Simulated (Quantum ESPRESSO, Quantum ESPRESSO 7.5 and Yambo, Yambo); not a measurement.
# Quasiparticle gap of AgRhO2 (R-3m) in Yambo

How does a plane-wave GW calculation on AgRhO2 (R-3m) run from the first input to the gap?

Main program and level: Quantum ESPRESSO 7.5 and Yambo 5.3.0; PBEsol and many-body steps on it, plane waves.

**1. Starting point**

It takes space group R-3m (No. 166, trigonal). The conventional cell has a = 3.118 Å, b = 3.118 Å, c = 18.999 Å, α = 90.00°, β = 90.00°, γ = 120.00°. Nearest to Ag lie 2 O at 2.15 Å. Nearest to Rh lie 6 O at 2.07 Å. Nearest to O lie 3 Rh at 2.07 Å and 1 Ag at 2.15 Å. Farther neighbours and most contacts between anions are not listed.

The cell and positions are those that the Materials Project relaxed with its own functionals (PBE, PBE+U or r2SCAN), kept fixed.

**2. Ground state**

This step: Quantum ESPRESSO 7.5; DFT, PBEsol, plane waves, norm-conserving pseudopotentials.

The ground-state density comes first.

pw.in reads:

```
&control
  calculation = 'scf'
  prefix = 'x'
  outdir = 'o'
  pseudo_dir = 'pseudo'
/
&system
  ibrav = 0
  nat = 4
  ntyp = 3
  ecutwfc = 80.0
  nbnd = 30
  force_symmorphic = .true.
/
&electrons
  conv_thr = 1e-10
  electron_maxstep = 80
  mixing_beta = 0.5
/
ATOMIC_SPECIES
  Ag 107.87 Ag.upf
  Rh 102.91 Rh.upf
  O 15.999 O.upf
CELL_PARAMETERS angstrom
  1.5592178274 0.9002148324 6.3331222100
  -1.5592178274 0.9002148324 6.3331222100
  0.0000000000 -1.8004296647 6.3331222100
ATOMIC_POSITIONS crystal
  Ag 0.0000000000 0.0000000000 0.0000000000
  Rh 0.5000000000 0.5000000000 0.5000000000
  O 0.8869750000 0.8869750000 0.8869750000
  O 0.1130250000 0.1130250000 0.1130250000
K_POINTS automatic
  8 8 8 0 0 0
```

Started as:

```
OMP_NUM_THREADS=1 mpirun -n 4 pw.x -nk 4 -in pw.in > pw.out
```

Log:

```text
Program PWSCF v.7.5 starts

     This program is part of the open-source Quantum ESPRESSO suite
     for quantum simulation of materials; please cite
         "P. Giannozzi et al., J. Phys.:Condens. Matter 21 395502 (2009);
         "P. Giannozzi et al., J. Phys.:Condens. Matter 29 465901 (2017);
         "P. Giannozzi et al., J. Chem. Phys. 152 154105 (2020);
     in publications or presentations arising from this work. More details at
     Message from routine setup:
     using ibrav=0 with symmetry is DISCOURAGED, use correct ibrav instead

     G-vector sticks info

     bravais-lattice index     =            0
     lattice parameter (alat)  =      12.4421  a.u.
     unit-cell volume          =     359.9305 (a.u.)^3
     number of atoms/cell      =            4
     number of atomic types    =            3
     number of electrons       =        48.00
     number of Kohn-Sham states=           30
     kinetic-energy cutoff     =      80.0000  Ry
     charge density cutoff     =     320.0000  Ry
     scf convergence threshold =      1.0E-10
     mixing beta               =       0.5000
     number of iterations used =            8  plain     mixing
     Exchange-correlation= PBESOL
                           (   1   4  10   8   0   0   0)

     celldm(1)=  12.442090  celldm(2)=   0.000000  celldm(3)=   0.000000
     celldm(4)=   0.000000  celldm(5)=   0.000000  celldm(6)=   0.000000

     crystal axes: (cart. coord. in units of alat)
               a(1) = (   0.236817   0.136726   0.961886 )
               a(2) = (  -0.236817   0.136726   0.961886 )
               a(3) = (   0.000000  -0.273452   0.961886 )

     reciprocal axes: (cart. coord. in units 2 pi/alat)
               b(1) = (  2.111338  1.218981  0.346542 )
               b(2) = ( -2.111338  1.218981  0.346542 )
               b(3) = (  0.000000 -2.437963  0.346542 )
     Pseudo is Norm-conserving + core correction, Zval = 19.0
     Generated using ONCVPSP code by D. R. Hamann
     Using radial grid of 1538 points,  6 beta functions with:
     Pseudo is Norm-conserving + core correction, Zval = 17.0
     Generated using ONCVPSP code by D. R. Hamann
     Using radial grid of 1568 points,  6 beta functions with:
     Pseudo is Norm-conserving + core correction, Zval =  6.0
     Generated using ONCVPSP code by D. R. Hamann
     Using radial grid of  936 points,  5 beta functions with:
     Ag               19.00   107.87000     Ag( 1.00)
     Rh               17.00   102.91000     Rh( 1.00)
     O                 6.00    15.99900     O ( 1.00)

     12 Sym. Ops., with inversion, found

   Cartesian axes

     site n.     atom                  positions (alat units)
         1        Ag     tau(   1) = (   0.0000000   0.0000000   0.0000000  )
         2        Rh     tau(   2) = (   0.0000000   0.0000000   1.4428283  )
         3        O      tau(   3) = (  -0.0000000   0.0000000   2.5595053  )
         4        O      tau(   4) = (  -0.0000000   0.0000000   0.3261513  )

     number of k points=    65
                       cart. coord. in units 2pi/alat
        k(    1) = (   0.0000000   0.0000000   0.0000000), wk =   0.0039062
        k(    2) = (   0.0000000  -0.3047453   0.0433177), wk =   0.0234375
        k(    3) = (   0.0000000  -0.6094907   0.0866354), wk =   0.0234375
        k(    4) = (   0.0000000  -0.9142360   0.1299531), wk =   0.0234375
        k(    5) = (   0.0000000   1.2189813  -0.1732708), wk =   0.0117188
        k(    6) = (  -0.2639172  -0.1523727   0.0866354), wk =   0.0234375
        k(    7) = (  -0.2639172  -0.4571180   0.1299531), wk =   0.0468750
        k(    8) = (  -0.2639172  -0.7618633   0.1732708), wk =   0.0468750
        k(    9) = (  -0.2639172   1.3713540  -0.1299531), wk =   0.0468750
        k(   10) = (  -0.2639172   1.0666087  -0.0866354), wk =   0.0468750
     [... 53 further rows ...]
        k(   64) = (   1.8474204   0.7618633  -0.1732708), wk =   0.0234375
        k(   65) = (   0.0000000   0.0000000  -0.5198124), wk =   0.0039062

     Dense  grid:    34827 G-vectors     FFT dimensions: (  72,  72,  72)

     Initial potential from superposition of free atoms

     starting charge      47.9990, renormalised to      48.0000
     Starting wfcs are   28 randomized atomic wfcs +    2 random wfcs

     per-process dynamical memory:    87.3 Mb

     Self-consistent Calculation

     iteration #  1     ecut=    80.00 Ry     beta= 0.50

     total energy              =    -609.52989152 Ry
     estimated scf accuracy    <       1.09878876 Ry

     iteration #  2     ecut=    80.00 Ry     beta= 0.50

     total energy              =    -609.71391998 Ry
     estimated scf accuracy    <       1.60839028 Ry

     iteration #  3     ecut=    80.00 Ry     beta= 0.50

     total energy              =    -609.98942432 Ry
     estimated scf accuracy    <       0.08431431 Ry

     iteration #  4     ecut=    80.00 Ry     beta= 0.50

     total energy              =    -609.99850275 Ry
     estimated scf accuracy    <       0.01048459 Ry

     iteration #  5     ecut=    80.00 Ry     beta= 0.50

     total energy              =    -610.00020461 Ry
     estimated scf accuracy    <       0.00207411 Ry

     iteration #  6     ecut=    80.00 Ry     beta= 0.50

     total energy              =    -610.00025859 Ry
     estimated scf accuracy    <       0.00024350 Ry

     iteration #  7     ecut=    80.00 Ry     beta= 0.50

     total energy              =    -610.00030115 Ry
     estimated scf accuracy    <       0.00000338 Ry

     iteration #  8     ecut=    80.00 Ry     beta= 0.50

     total energy              =    -610.00030098 Ry
     estimated scf accuracy    <       0.00000251 Ry

     iteration #  9     ecut=    80.00 Ry     beta= 0.50

     total energy              =    -610.00030147 Ry
     estimated scf accuracy    <       0.00000008 Ry

     iteration # 10     ecut=    80.00 Ry     beta= 0.50

     total energy              =    -610.00030149 Ry
     estimated scf accuracy    <          1.4E-09 Ry

     iteration # 11     ecut=    80.00 Ry     beta= 0.50

     total energy              =    -610.00030149 Ry
     estimated scf accuracy    <          1.6E-10 Ry

     iteration # 12     ecut=    80.00 Ry     beta= 0.50

     End of self-consistent calculation

          k = 0.0000 0.0000 0.0000 (  4385 PWs)   bands (ev):

   -78.8487 -66.0484 -42.3809 -42.3222 -42.3222 -33.9522 -33.9522 -33.8590
    -7.0643  -5.7178   4.8407   6.0461   6.0461   7.4891   8.6111   8.6111
     8.7039   9.2919   9.2919   9.6714   9.6714  10.9107  10.9107  11.4713
    13.6153  15.2298  15.2298  17.9135  19.6249  23.2008

          k = 0.0000-0.3047 0.0433 (  4384 PWs)   bands (ev):

   -78.8482 -66.0468 -42.3801 -42.3294 -42.3241 -33.9739 -33.9572 -33.8555
    -6.9309  -5.7716   5.0305   5.9398   6.1797   7.6911   8.5132   8.7471
     8.7764   9.0995   9.0996   9.1974   9.4244  11.1876  11.3650  11.5684
    13.8063  14.7870  15.1241  18.5264  20.0254  23.8271

          k = 0.0000-0.6095 0.0866 (  4349 PWs)   bands (ev):

   -78.8469 -66.0427 -42.3783 -42.3466 -42.3286 -34.0258 -33.9691 -33.8468
    -6.6012  -5.8958   5.4931   5.8646   6.4855   7.3764   8.0415   8.5108
     8.6111   9.0179   9.1399   9.4558   9.5736  11.3799  11.8535  11.8667
    13.9073  14.3935  14.9542  19.7255  20.9723  23.1256

          k = 0.0000-0.9142 0.1300 (  4336 PWs)   bands (ev):

     [... further k-points ...]

     highest occupied, lowest unoccupied level (ev):    12.4423   13.0082

!    total energy              =    -610.00030149 Ry
     estimated scf accuracy    <          9.5E-12 Ry

     The total energy is the sum of the following terms:
     one-electron contribution =    -256.91749276 Ry
     hartree contribution      =     153.21144337 Ry
     xc contribution           =     -99.77873155 Ry
     ewald contribution        =    -406.51552055 Ry

     convergence has been achieved in  12 iterations

     XML data file, charge density, pseudopotentials, collected wavefunctions

=------------------------------------------------------------------------------=
   JOB DONE.
=------------------------------------------------------------------------------=
```

The job ended after 2.8 min (4 MPI ranks of Arm Neoverse V1, shared host; peak memory 0.48 GiB; 11 min of CPU time).

Numbers from this step:

| Quantity | Value |
| --- | --- |
| total energy | -8299.4769 eV |
| gap | 0.5658 eV |
| k of the valence top | 0, 0.375, -0.375 |
| k of the conduction bottom | 0, 0.375, 0.375 |
| least direct gap | 0.6964 eV |

The gap is indirect, with the least direct gap 0.13 eV higher.

**3. Bands along the symmetry lines**

Levels along a band path, at the cheap level, show where the edges lie and whether the meshes to come will hold them.

pw.in reads:

```
&control
  calculation = 'bands'
  prefix = 'x'
  outdir = 'o'
  pseudo_dir = 'pseudo'
/
&system
  ibrav = 0
  nat = 4
  ntyp = 3
  ecutwfc = 80.0
  nbnd = 30
  force_symmorphic = .true.
/
&electrons
  conv_thr = 1e-9
  electron_maxstep = 80
  diago_full_acc = .true.
  diago_thr_init = 5e-6
/
ATOMIC_SPECIES
  Ag 107.87 Ag.upf
  Rh 102.91 Rh.upf
  O 15.999 O.upf
CELL_PARAMETERS angstrom
  1.5592178274 0.9002148324 6.3331222100
  -1.5592178274 0.9002148324 6.3331222100
  0.0000000000 -1.8004296647 6.3331222100
ATOMIC_POSITIONS crystal
  Ag 0.0000000000 0.0000000000 0.0000000000
  Rh 0.5000000000 0.5000000000 0.5000000000
  O 0.8869750000 0.8869750000 0.8869750000
  O 0.1130250000 0.1130250000 0.1130250000
K_POINTS crystal
  59
  0.00000000 0.00000000 0.00000000 1
  0.06250000 0.06250000 0.06250000 1
  0.12500000 0.12500000 0.12500000 1
  0.18750000 0.18750000 0.18750000 1
  0.25000000 0.25000000 0.25000000 1
  0.31250000 0.31250000 0.31250000 1
  0.37500000 0.37500000 0.37500000 1
  0.43750000 0.43750000 0.43750000 1
  0.50000000 0.50000000 0.50000000 1
  0.53998293 0.46001707 0.50000000 1
  0.57996585 0.42003415 0.50000000 1
  0.61994878 0.38005122 0.50000000 1
  0.65993170 0.34006830 0.50000000 1
  0.69991463 0.30008537 0.50000000 1
  0.73989755 0.26010245 0.50000000 1
  0.77988048 0.22011952 0.50000000 1
  0.81986340 0.18013660 0.50000000 1
  0.50000000 -0.18013660 0.18013660 1
  0.50000000 -0.15761953 0.15761953 1
  0.50000000 -0.13510245 0.13510245 1
  0.50000000 -0.11258538 0.11258538 1
  0.50000000 -0.09006830 0.09006830 1
  0.50000000 -0.06755123 0.06755123 1
  0.50000000 -0.04503415 0.04503415 1
  0.50000000 -0.02251707 0.02251707 1
  0.50000000 0.00000000 0.00000000 1
  0.43750000 0.00000000 0.00000000 1
  0.37500000 0.00000000 0.00000000 1
  0.31250000 0.00000000 0.00000000 1
  0.25000000 0.00000000 0.00000000 1
  0.18750000 0.00000000 0.00000000 1
  0.12500000 0.00000000 0.00000000 1
  0.06250000 0.00000000 0.00000000 1
  0.00000000 0.00000000 0.00000000 1
  0.04250854 -0.04250854 0.00000000 1
  0.08501707 -0.08501707 0.00000000 1
  0.12752561 -0.12752561 0.00000000 1
  0.17003415 -0.17003415 0.00000000 1
  0.21254269 -0.21254269 0.00000000 1
  0.25505122 -0.25505122 0.00000000 1
  0.29755976 -0.29755976 0.00000000 1
  0.34006830 -0.34006830 0.00000000 1
  0.65993170 0.00000000 0.34006830 1
  0.63994024 0.00000000 0.36005976 1
  0.61994878 0.00000000 0.38005122 1
  0.59995731 0.00000000 0.40004269 1
  0.57996585 0.00000000 0.42003415 1
  0.55997439 0.00000000 0.44002561 1
  0.53998293 0.00000000 0.46001707 1
  0.51999146 0.00000000 0.48000854 1
  0.50000000 0.00000000 0.50000000 1
  0.43750000 0.00000000 0.43750000 1
  0.37500000 0.00000000 0.37500000 1
  0.31250000 0.00000000 0.31250000 1
  0.25000000 0.00000000 0.25000000 1
  0.18750000 0.00000000 0.18750000 1
  0.12500000 0.00000000 0.12500000 1
  0.06250000 0.00000000 0.06250000 1
  0.00000000 0.00000000 0.00000000 1
```

Log:

```text
[banner, memory and clock lines left out]
Program PWSCF v.7.5 starts

     Atomic positions and unit cell read from directory:
     o/x.save/

     Message from routine setup:
     using ibrav=0 with symmetry is DISCOURAGED, use correct ibrav instead

     G-vector sticks info

     bravais-lattice index     =            0
     lattice parameter (alat)  =      12.4421  a.u.
     unit-cell volume          =     359.9305 (a.u.)^3
     number of atoms/cell      =            4
     number of atomic types    =            3
     number of electrons       =        48.00
     number of Kohn-Sham states=           30
     kinetic-energy cutoff     =      80.0000  Ry
     charge density cutoff     =     320.0000  Ry
     Exchange-correlation= PBESOL
                           (   1   4  10   8   0   0   0)

     celldm(1)=  12.442090  celldm(2)=   0.000000  celldm(3)=   0.000000
     celldm(4)=   0.000000  celldm(5)=   0.000000  celldm(6)=   0.000000

     crystal axes: (cart. coord. in units of alat)
               a(1) = (   0.236817   0.136726   0.961886 )
               a(2) = (  -0.236817   0.136726   0.961886 )
               a(3) = (   0.000000  -0.273452   0.961886 )

     reciprocal axes: (cart. coord. in units 2 pi/alat)
               b(1) = (  2.111338  1.218981  0.346542 )
               b(2) = ( -2.111338  1.218981  0.346542 )
               b(3) = (  0.000000 -2.437963  0.346542 )
     Pseudo is Norm-conserving + core correction, Zval = 19.0
     Generated using ONCVPSP code by D. R. Hamann
     Using radial grid of 1538 points,  6 beta functions with:
     Pseudo is Norm-conserving + core correction, Zval = 17.0
     Generated using ONCVPSP code by D. R. Hamann
     Using radial grid of 1568 points,  6 beta functions with:
     Pseudo is Norm-conserving + core correction, Zval =  6.0
     Generated using ONCVPSP code by D. R. Hamann
     Using radial grid of  936 points,  5 beta functions with:
     Ag               19.00   107.87000     Ag( 1.00)
     Rh               17.00   102.91000     Rh( 1.00)
     O                 6.00    15.99900     O ( 1.00)

     12 Sym. Ops., with inversion, found

   Cartesian axes

     site n.     atom                  positions (alat units)
         1        Ag     tau(   1) = (   0.0000000   0.0000000   0.0000000  )
         2        Rh     tau(   2) = (   0.0000000   0.0000000   1.4428283  )
         3        O      tau(   3) = (  -0.0000000   0.0000000   2.5595053  )
         4        O      tau(   4) = (  -0.0000000   0.0000000   0.3261513  )

     number of k points=    59
                       cart. coord. in units 2pi/alat
        k(    1) = (   0.0000000   0.0000000   0.0000000), wk =   0.0338983
        k(    2) = (   0.0000000   0.0000000   0.0649765), wk =   0.0338983
        k(    3) = (   0.0000000   0.0000000   0.1299531), wk =   0.0338983
[...]
[... 47 further rows ...]
        k(   58) = (   0.1319586  -0.0761863   0.0433177), wk =   0.0338983
        k(   59) = (   0.0000000   0.0000000   0.0000000), wk =   0.0338983

     Dense  grid:    34827 G-vectors     FFT dimensions: (  72,  72,  72)

     The potential is recalculated from file :
     o/x.save/charge-density

     Starting wfcs are   28 randomized atomic wfcs +    2 random wfcs

     Band Structure Calculation

     End of band structure calculation

          k = 0.0000 0.0000 0.0000 (  4385 PWs)   bands (ev):

   -78.8487 -66.0484 -42.3809 -42.3222 -42.3222 -33.9522 -33.9522 -33.8590
    -7.0643  -5.7178   4.8407   6.0461   6.0461   7.4891   8.6111   8.6111
     8.7039   9.2919   9.2919   9.6714   9.6714  10.9108  10.9108  11.4713
    13.6153  15.2298  15.2298  17.9135  19.6249  23.2008

          k = 0.0000 0.0000 0.0650 (  4384 PWs)   bands (ev):

[...]
13.6230  15.2248  15.2248  17.8576  19.6664  23.1943

          k = 0.0000 0.0000 0.1300 (  4396 PWs)   bands (ev):

[...]
13.6497  15.2106  15.2106  17.7024  19.7792  23.1729

[...]
k =-0.0000 0.0000 0.3249 (  4372 PWs)   bands (ev):

[...]
k = 1.4360-0.0493 0.1733 (  4344 PWs)   bands (ev):

[...]
k = 0.1795-0.0000 0.0000 (  4379 PWs)   bands (ev):

[...]
k = 0.3590-0.0000 0.0000 (  4383 PWs)   bands (ev):

[...]
k = 0.7180 0.0000-0.0000 (  4347 PWs)   bands (ev):

[...]
k = 0.8975 0.0000-0.0000 (  4354 PWs)   bands (ev):

[...]
k = 1.0770 0.0000 0.0000 (  4350 PWs)   bands (ev):

[...]
k = 1.2565 0.0000-0.0000 (  4340 PWs)   bands (ev):

[...]
k = 1.4360 0.0000-0.0000 (  4338 PWs)   bands (ev):

[...]
k = 0.2639-0.1524 0.0866 (  4385 PWs)   bands (ev):

[...]
k = 0.1320-0.0762 0.0433 (  4382 PWs)   bands (ev):

[...]
13.6748  15.0895  15.2040  18.0658  19.7447  23.3615

          k = 0.0000 0.0000 0.0000 (  4385 PWs)   bands (ev):

[...]
-7.0643  -5.7178   4.8407   6.0461   6.0461   7.4891   8.6111   8.6111
     8.7039   9.2919   9.2919   9.6714   9.6714  10.9108  10.9108  11.4713
    13.6153  15.2298  15.2298  17.9135  19.6249  23.2008

     XML data file, pseudopotentials, collected wavefunctions
```

Wall time 28 s (4 MPI ranks); peak memory 0.32 GiB.

Numbers from this step:

| Quantity | Value |
| --- | --- |
| gap | 0.4268 eV |
| k of the valence top | 0.6399, 0, 0.3601 |
| k of the conduction bottom | 0.3125, 0, 0.3125 |
| least direct gap | 0.6799 eV |

The gap is 0.427 eV, −0.139 eV from the run before at this level.

The electronic bands at the labelled points (eV, zero at the top of the highest filled band):

```
     point  band 21  band 22  band 23  band 24  band 25  band 26  band 27  band 28
         Γ    -2.78    -1.54    -1.54    -0.98     1.17     2.78     2.78     5.47
   halfway    -2.35    -1.54    -1.54    -0.37     1.35     2.72     2.72     4.76
         T    -2.09    -1.55    -1.55    -0.04     1.88     2.65     2.65     3.92
   halfway    -2.46    -0.89    -0.79    -0.22     0.85     2.18     3.05     6.61
        H2    -2.00    -1.25    -0.32    -0.01     1.97     1.98     4.73     5.68
jump to H0    -2.00    -1.25    -0.32    -0.01     1.97     1.98     4.73     5.68
   halfway    -1.63    -1.25    -0.36    -0.29     1.91     2.11     3.49     5.70
         L    -1.45    -1.25    -0.69    -0.42     1.89     2.55     2.56     5.23
   halfway    -2.87    -1.07    -0.59    -0.58     1.46     1.95     2.51     7.28
         Γ    -2.78    -1.54    -1.54    -0.98     1.17     2.78     2.78     5.47
   halfway    -2.76    -0.86    -0.46    -0.45     1.23     1.83     2.73     7.81
        S0    -2.00    -1.26    -0.30    -0.02     1.96     1.98     5.00     5.43
jump to S2    -2.00    -1.26    -0.30    -0.02     1.96     1.98     5.00     5.43
   halfway    -2.14    -1.01    -0.57    -0.12     1.90     2.30     3.23     5.82
         F    -2.23    -0.93    -0.69    -0.31     1.83     2.43     2.68     5.83
   halfway    -2.91    -1.09    -0.63    -0.41     0.77     2.57     2.65     6.73
         Γ    -2.78    -1.54    -1.54    -0.98     1.17     2.78     2.78     5.47
```

(Continued in part 2 of 3.)

[Paths, hosts, dates, memory and timing lines, banners, echoed tables and standing remarks are left out of the program output.]

[Logs are printed without paths, hosts, clocks, repeated set-up lines and the standing remarks that a program may print on its own settings, such as how far it seeks lower states.]

[Runs of the session that timed out or met a known fault of the program may be left out.]

[Hosts, paths, dates, database ids (printed as entryN), source tags and the programs' standing remarks are cut or masked in the printed files.]
